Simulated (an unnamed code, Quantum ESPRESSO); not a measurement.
# Li2O (Fm-3m): Raman and infrared activity, part 3 of 3

Which lines does Li2O (Fm-3m) show in Raman and infrared spectra?

Quantum ESPRESSO 8.0 development, patched; DFT LDA, scalar-relativistic, plane waves, PseudoDojo norm-conserving pseudopotentials.

So far. Step 6 (Zone-centre analysis): The rule moves no optical mode by more than 0.1 cm⁻¹. Step 8 (The LO-TO splitting (1 0 0)): The field moves one mode, from 481 to 742 cm⁻¹; the others stay.

## Step 9: The same in the unnamed code

A second program on the same cell, potentials, cutoff and meshes tests the implementation of the phonon response, not its convergence. Its field response is summed in its own way. Its k mesh is centred on Γ.

This step: DFT LDA, scalar-relativistic, plane waves, PseudoDojo norm-conserving pseudopotentials (unnamed code).

Contents of input.yaml:

```yaml
crystal:
  lattice:
    - [-2.245495711, 0.0, 2.245495711]
    - [0.0, 2.245495711, 2.245495711]
    - [-2.245495711, 2.245495711, 0.0]
  atoms:
    - { symbol: Li, position: [0.75, 0.75, 0.75] }
    - { symbol: Li, position: [0.25, 0.25, 0.25] }
    - { symbol: O, position: [0.0, 0.0, 0.0] }
kpoints:
  mp_grid: { grid: [12, 12, 12] }
hamiltonian:
  xc: lda
  pseudopotentials: { kind: nc, accuracy: standard }
scf:
  occupations: { method: fixed }
output:
  eigenvalues: true
basis:
  ecutwfc: 1142.878
phonons:
  method: dfpt
  dielectric: true
  rigid_motions: translations
  raman: true
```

Started as:

```sh
$ dft run input.yaml --threads 4 --pin off --max-ram 8192MiB --backend cpu --events-out ev --progress --plain --runs-dir out
```

Log:

```text
Warning: basis.ecutwfc = 1142.878 eV is below the records' recommended 1142.878222 eV, and the density's cutoff is lower with it unless basis.ecutrho_ratio is high enough to keep the records' density cutoff: compare with a run at a higher cutoff
Engine: dft, aarch64-unknown-linux-gnu
Pseudopotentials: kind: nc
Pseudopotential: Li, nc, valence charge 3, recommended cutoff 1006.821291 eV (normal), Li.nc.paw (PseudoDojo's, or run here from an input of PseudoDojo's; its table is named by hamiltonian.pseudopotentials.accuracy)
Pseudopotential: O, nc, valence charge 6, recommended cutoff 1142.878222 eV (normal), O.nc.paw (PseudoDojo's, or run here from an input of PseudoDojo's; its table is named by hamiltonian.pseudopotentials.accuracy)
Functional definition: SPW92
  exchange = slater_x
  correlation = pw_c
Crystal: 3 atoms, lattice volume = 22.645 Å³
Basis set: ecut = 1142.878 eV, 1989 PW (Γ), exchange–correlation on 72×72×72 points (8 copies of the dense FFT grid, shifted against one another)
Bands: 10, of which v1, the nominal top of the filled ones, is band 6 counted from 1 (5 counted from 0)
Symmetry: 48 space group operations
k-points: 280 of 1728 (irreducible under 4 space group operations, time reversal used)
Non-local potential: Li, projectors of the file, l = 0: 2, l = 1: 2
Non-local potential: O, projectors of the file, l = 0: 2, l = 1: 2, l = 2: 1
Initial density: superposition of atomic densities (chi_scale 0.1, normalization cell, long waves kept (reshape's long-wave potential 0.00 eV rms))
Initial wavefunctions: pseudopotential atomic-orbital guess
Functional: x = slater, c = lda
SCF iter   1: F=—  HF=-840.380066 eV  |F-HF|=—  |Δ(HF+E_count)|=         —  Δρ=5.91e-2  dr2=4.76e-1  ethr=3.10e-3  ⟨swp⟩=4.0  Hψ=15679  notcnv=0  defer=29
preconditioner: auto → none  [insulator: Δε(μ)=5.355 eV  Ē_g=16.571 eV  n_scr=8 (ndim 8)  ℏωp=22.1 eV  f_vac=0.000  ε∞_Penn≈2.8]
SCF iter   2: F=—  HF=-840.236391 eV  |F-HF|=—  |Δ(HF+E_count)|=   1.44e-1  Δρ=2.98e-2  dr2=9.81e-2  ethr=3.10e-3  ⟨swp⟩=2.0  Hψ=5391  notcnv=0  defer=460
SCF iter   3: F=—  HF=-840.225101 eV  |F-HF|=—  |Δ(HF+E_count)|=   1.13e-2  Δρ=1.90e-2  dr2=7.23e-2  ethr=8.18e-4  ⟨swp⟩=2.0  Hψ=4510  notcnv=0  defer=534
SCF iter   4: F=—  HF=-840.206830 eV  |F-HF|=—  |Δ(HF+E_count)|=   1.83e-2  Δρ=2.32e-3  dr2=2.44e-4  ethr=6.03e-4  ⟨swp⟩=2.6  Hψ=4264  notcnv=0  defer=444
SCF iter   5: F=—  HF=-840.206786 eV  |F-HF|=—  |Δ(HF+E_count)|=   4.42e-5  Δρ=3.50e-4  dr2=3.04e-5  ethr=2.03e-6  ⟨swp⟩=2.4  Hψ=4513  notcnv=0  defer=546
SCF iter   6: F=—  HF=-840.206774 eV  |F-HF|=—  |Δ(HF+E_count)|=   1.16e-5  Δρ=6.12e-5  dr2=5.07e-7  ethr=2.53e-7  ⟨swp⟩=1.6  Hψ=3220  notcnv=0  defer=54
SCF iter   7: F=—  HF=-840.206782 eV  |F-HF|=—  |Δ(HF+E_count)|=   7.79e-6  Δρ=5.04e-6  dr2=3.47e-9  ethr=4.22e-9  ⟨swp⟩=2.3  Hψ=3456  notcnv=0
SCF iter   8: F=-840.206782 eV  HF=-840.206782 eV  |F-HF|=4.55e-13  |Δ(HF+E_count)|=  5.08e-10  Δρ=4.36e-7  dr2=8.44e-12  ethr=1.00e-12  ⟨swp⟩=5.8  Hψ=16205  notcnv=0
SCF 1 converged in 8 iterations: F = -840.206782 eV  dr2 = 8.44e-12
NSCF: frozen V_eff on 2 k-points
DFPT response loops at Γ: preconditioner auto → none (the input reference at scf.mixing.eps_inf says where Resta's filter doesn't serve); β = 0.50; Broyden in place of MSR1
── the response to a field inside a basis, on 12×12×12 k-points: an SCF that follows is theirs, and a resumed run solves both again ──
Bands: 7, of which v1, the nominal top of the filled ones, is band 6 counted from 1 (5 counted from 0)
k-points: 182 of 1728 (irreducible under 12 space group operations)
Initial density: handed on by an earlier stage of this run
Initial wavefunctions: pseudopotential atomic-orbital guess (no wavefunctions were taken with the density)
Eigensolver: Dense (182 Hₖ)
SCF iter   1: F=—  HF=-840.205603 eV  |F-HF|=—  |Δ(HF+E_count)|=         —  Δρ=5.32e-5  dr2=8.83e-8  ethr=1.00e-1
preconditioner: auto → none  [insulator: Δε(μ)=5.072 eV  Ē_g=12.083 eV  n_scr=8 (ndim 8)  ℏωp=22.1 eV  f_vac=0.000  ε∞_Penn≈4.3]
SCF iter   2: F=—  HF=-840.205603 eV  |F-HF|=—  |Δ(HF+E_count)|=   1.84e-7  Δρ=2.56e-5  dr2=2.15e-8  ethr=7.36e-10
SCF iter   3: F=—  HF=-840.205604 eV  |F-HF|=—  |Δ(HF+E_count)|=   6.09e-8  Δρ=1.10e-5  dr2=1.25e-8  ethr=1.80e-10
SCF iter   4: F=-840.205604 eV  HF=-840.205604 eV  |F-HF|=3.63e-11  |Δ(HF+E_count)|=   3.17e-9  Δρ=8.77e-7  dr2=3.91e-11  ethr=1.04e-10
SCF 1 converged in 4 iterations: F = -840.205604 eV  dr2 = 3.91e-11
DFPT response loops at Γ: mixed as the last ones told, above
DFPT response loops at Γ: mixed as the last ones told, above
DFPT response loops at Γ: mixed as the last ones told, above
SCF converged after 8 iterations
Free energy (F): -840.206782 eV
Harris-Foulkes:  -840.206782 eV  (|F-HF|=4.55e-13)
Internal energy: -840.206782 eV  (E = F + TS)
E sigma→0 (E₀):  -840.206782 eV
Fermi energy:    3.019951 eV
--- Per-component energies (eV) ---
  E_band       = -167.620545
  E_kinetic    = 588.343098
  E_local      = -580.274537  (includes V_loc(G=0)·N_el)
  E_nonlocal   = -318.965047
  E_hartree    = 194.362088
  E_xc         = -202.742919
  E_vxc        = -245.448278  (∫ρ·V_xc dr)
  E_ewald      = -520.929466
  E_smearing   = -0.000000  (= −TS)
  E_closure    = 0.000000  (closes the sum)
  Σ components = -840.206782   (vs F -840.206782, Δ=0.00e0)
--- Band table (eV; the first three rows and the last of 280) ---
  k-point 0: bands = ["-38.7073", "-38.2278", "-12.1585", "3.0200", "3.0200", "3.0200", "8.9354", "15.1191", "15.1191", "15.1191"]
  k-point 1: bands = ["-38.6976", "-38.2346", "-12.1459", "2.7634", "2.9816", "2.9816", "9.1150", "15.1709", "15.2350", "15.2350"]
  k-point 2: bands = ["-38.6696", "-38.2549", "-12.1104", "2.1233", "2.8804", "2.8804", "9.5941", "15.2470", "15.4933", "15.4933"]
  k-point 279: bands = ["-38.5150", "-38.3597", "-11.9145", "1.3734", "1.4474", "1.4474", "8.0040", "17.0807", "17.0807", "18.7032"]
--- Phonons (Γ-DFPT): 2 representative perturbations + reference, on 280 of 1728 k-points (Σ response iterations 7) ---
  k mesh reduced under 4 symmetry operations, with k and −k counted as one. Each operation leaves every solved perturbation unchanged. A smaller set is not considered because the run solves the response to a homogeneous field
  ASR residual: 2.258e-4 → 0.000e0 eV/Å²; symmetrization residual: 2.989e-6 eV/Å²
  ASR residual per site (eV/Å²): 2.78e-5 2.78e-5 2.26e-4
  Γ frequencies (cm⁻¹): 0.00 0.00 0.00 481.09 481.09 481.09 562.89 562.89 562.89
  ε∞ (high-frequency dielectric tensor):
        2.897751    -0.000000     0.000000
        0.000000     2.897751     0.000000
        0.000000    -0.000000     2.897751
  ε⁰ (static dielectric tensor: ions relaxed, cell fixed):
        6.890706     0.000000    -0.000000
        0.000000     6.890706     0.000000
       -0.000000     0.000000     6.890706
  ε⁰ − ε∞ (ionic part):
        3.992956     0.000000    -0.000000
        0.000000     3.992956     0.000000
       -0.000000     0.000000     3.992956
  softest optical mode at Γ: 481.09 cm⁻¹; the repairs (sum rule, projections) moved no ω² at Γ by more than (2.21 cm⁻¹)²
  Born effective charges Z* (e; rows j = field, columns β = displacement):
    site 0:
         0.88895    0.00000   -0.00000
        -0.00000    0.88895    0.00000
         0.00000    0.00000    0.88895
    site 1:
         0.88895    0.00000   -0.00000
        -0.00000    0.88895    0.00000
         0.00000    0.00000    0.88895
    site 2:
        -1.77790   -0.00000    0.00000
         0.00000   -1.77790   -0.00000
        -0.00000   -0.00000   -1.77790
  Z* charge neutrality: 4.029e-5 e pre-enforcement
  k-mesh period / interband length: 38.1 Å / 1.08 Å = 35.27 at k = (0.0000, -0.5000, -0.5000), direct gap 6.557 eV — 14 or more, which is no proof of convergence
  Raman tensors (in the event stream and the table raman_tensors.tsv): an entry may err by 1.4e-4 Å², one of the second-order susceptibility by 1.6e-20 pm/V (basis, points and sum rule); their sum over the sites missed zero by 1.665e-16 Å² ahead of its enforcement
  optical modes at Γ without the LO–TO term, one row a degenerate level:
      ω (cm⁻¹)  modes    IR ((D/Å)²/amu)  static Raman (Å⁴/amu)  depolarisation
        481.09      3            29.4363                 0.0000               —
        562.89      3             0.0000                 4.4852           0.750
  optical modes at Γ + LO–TO along q̂ = [1.0000, 0.0000, 0.0000]:
      ω (cm⁻¹)  modes    IR ((D/Å)²/amu)  static Raman (Å⁴/amu)  depolarisation
        481.09      2            19.6242                 0.0000               —
        562.89      3             0.0000                 4.4852           0.750
        741.88      1             9.8121                 0.0000               —
  optical modes at Γ + LO–TO along q̂ = [0.0000, 1.0000, 0.0000]:
      ω (cm⁻¹)  modes    IR ((D/Å)²/amu)  static Raman (Å⁴/amu)  depolarisation
        481.09      2            19.6242                 0.0000               —
        562.89      3             0.0000                 4.4852           0.750
        741.88      1             9.8121                 0.0000               —
  optical modes at Γ + LO–TO along q̂ = [0.0000, 0.0000, 1.0000]:
      ω (cm⁻¹)  modes    IR ((D/Å)²/amu)  static Raman (Å⁴/amu)  depolarisation
        481.09      2            19.6242                 0.0000               —
        562.89      3             0.0000                 4.4852           0.750
        741.88      1             9.8121                 0.0000               —
```

Run time: 2.9 min. Hardware: 4 threads of Arm Neoverse N1, shared host; peak memory 1.2 GiB; 11 min of CPU time.

This step gave:

- sum-rule residual before enforcement: 2.26e-4 eV/Å²
- miss of the charge sum rule: 4.03e-5 e

Transverse modes. Infrared lines, with heights relative to the strongest:

```csv
position (cm⁻¹),label,"IR intensity ((D/Å)²/amu), degenerate modes summed, relative"
481,T1u,100
563,T2g,0.0
```

Activity x (w_L - w)^4 (n + 1)/w, 532 nm, 300 K. Raman lines, with heights relative to the strongest:

```csv
position (cm⁻¹),label,"Stokes intensity, strongest 100"
481,T1u,0.0
563,T2g,100
```

## Step 10: The two compared: QE PseudoDojo and the unnamed code, PseudoDojo

Worked out from the results:

```yaml
root_mean_square_difference: 0.03 cm⁻¹
largest_difference: 0.04 cm⁻¹
```

Frequencies side by side, by row:

```csv
q (reciprocal lattice),mode,QE PseudoDojo (cm⁻¹),"unnamed code, PseudoDojo (cm⁻¹)"
0 0 0,1,0,0
0 0 0,2,0,0
0 0 0,3,0,0
0 0 0,4,481.1,481.1
0 0 0,5,481.1,481.1
0 0 0,6,481.1,481.1
0 0 0,7,562.9,562.9
0 0 0,8,562.9,562.9
0 0 0,9,562.9,562.9
```

The two runs side by side. Further quantities:

```csv
quantity,QE PseudoDojo,"unnamed code, PseudoDojo"
mean ε∞,2.898,2.898
"largest Born charge in size (e; the first before, the second after the charge sum rule)",1.778,1.778
summed IR intensity ((D/Å)²/amu),29.44,29.44
summed Raman activity (Å⁴/amu),4.49,4.49
```

At the zone centre the largest difference (acoustic modes at Γ apart) is 0.007 % of the highest mode.

## Step 11: What came out

| Quantity | Value |
| --- | --- |
| space group after relaxation | Fm-3m |
| volume per atom | 7.55 Å³ |
| gap on the k-mesh | 4.98 eV |
| highest optical zone-centre mode (no LO-TO term) | 562.9 cm⁻¹ |
| lowest optical zone-centre mode | 481.1 cm⁻¹ |
| highest mode moved by the LO-TO term | 741.9 cm⁻¹ |
| mean high-frequency dielectric constant | 2.90 |
| largest Born charge in size (third of the trace) | 1.78 e |
| mean static dielectric constant | 6.89 |
| imaginary optical modes at the zone centre (no q mesh in this session) | none |
| largest difference from the unnamed code, PseudoDojo | 0.04 cm⁻¹ |

In words: The largest Raman activity of Li2O (Fm-3m) lies at 563 cm⁻¹ and the strongest infrared line at 481 cm⁻¹ (transverse modes). At the LDA level the optical modes of Li2O (Fm-3m) at the zone centre (no LO-TO term) run from 481 to 563 cm⁻¹. Along the directions run, the highest mode that the macroscopic field moves lies at 742 cm⁻¹. Lattice motion raises the mean dielectric constant from 2.898 to 6.891. The Born charge of Li is 0.8889 e against a formal charge of +1, somewhat under it. Of the 6 optical modes, 3 are infrared active alone and 3 are Raman active alone; inversion symmetry keeps the two sets apart. QE PseudoDojo and the unnamed code, PseudoDojo agree to 0.04 cm⁻¹ (0.007 % of the highest mode compared) on all solved modes but the acoustic ones at Γ, without the LO-TO term. These are harmonic frequencies at zero temperature: anharmonic shifts and linewidths and thermal expansion are left out. The build is a development version in which the Raman tensors of release 7.5 are mended; dynmat.x leaves out the electro-optic term of LO lines.

Computed beside measured:

| quantity | measured | LDA PseudoDojo norm-conserving, Quantum ESPRESSO | LDA PseudoDojo norm-conserving |
| --- | --- | --- | --- |
| Raman mode, T2g (cm⁻¹) | 520 | 563 (+8.2 %) | 563 (+8.3 %) |

Measured values from arxiv:2306.08735 (2023).

How well it matches: The Raman mode is off by +8.2 % at LDA PseudoDojo norm-conserving, Quantum ESPRESSO: a clear miss. The grades are ours: good and fair within 3 and 7 % for the Raman mode. For Raman mode the calculation has a static lattice, without zero-point motion or thermal expansion.

[Host names and launcher messages were left out of these logs when they were recorded.]

[Logs are printed without paths, hosts, clocks, repeated set-up lines and the standing remarks that a program may print on its own settings, such as how far it seeks lower states.]

[Hosts, paths, dates, database ids (printed as entryN), source tags and the programs' standing remarks are cut or masked in the printed files.]
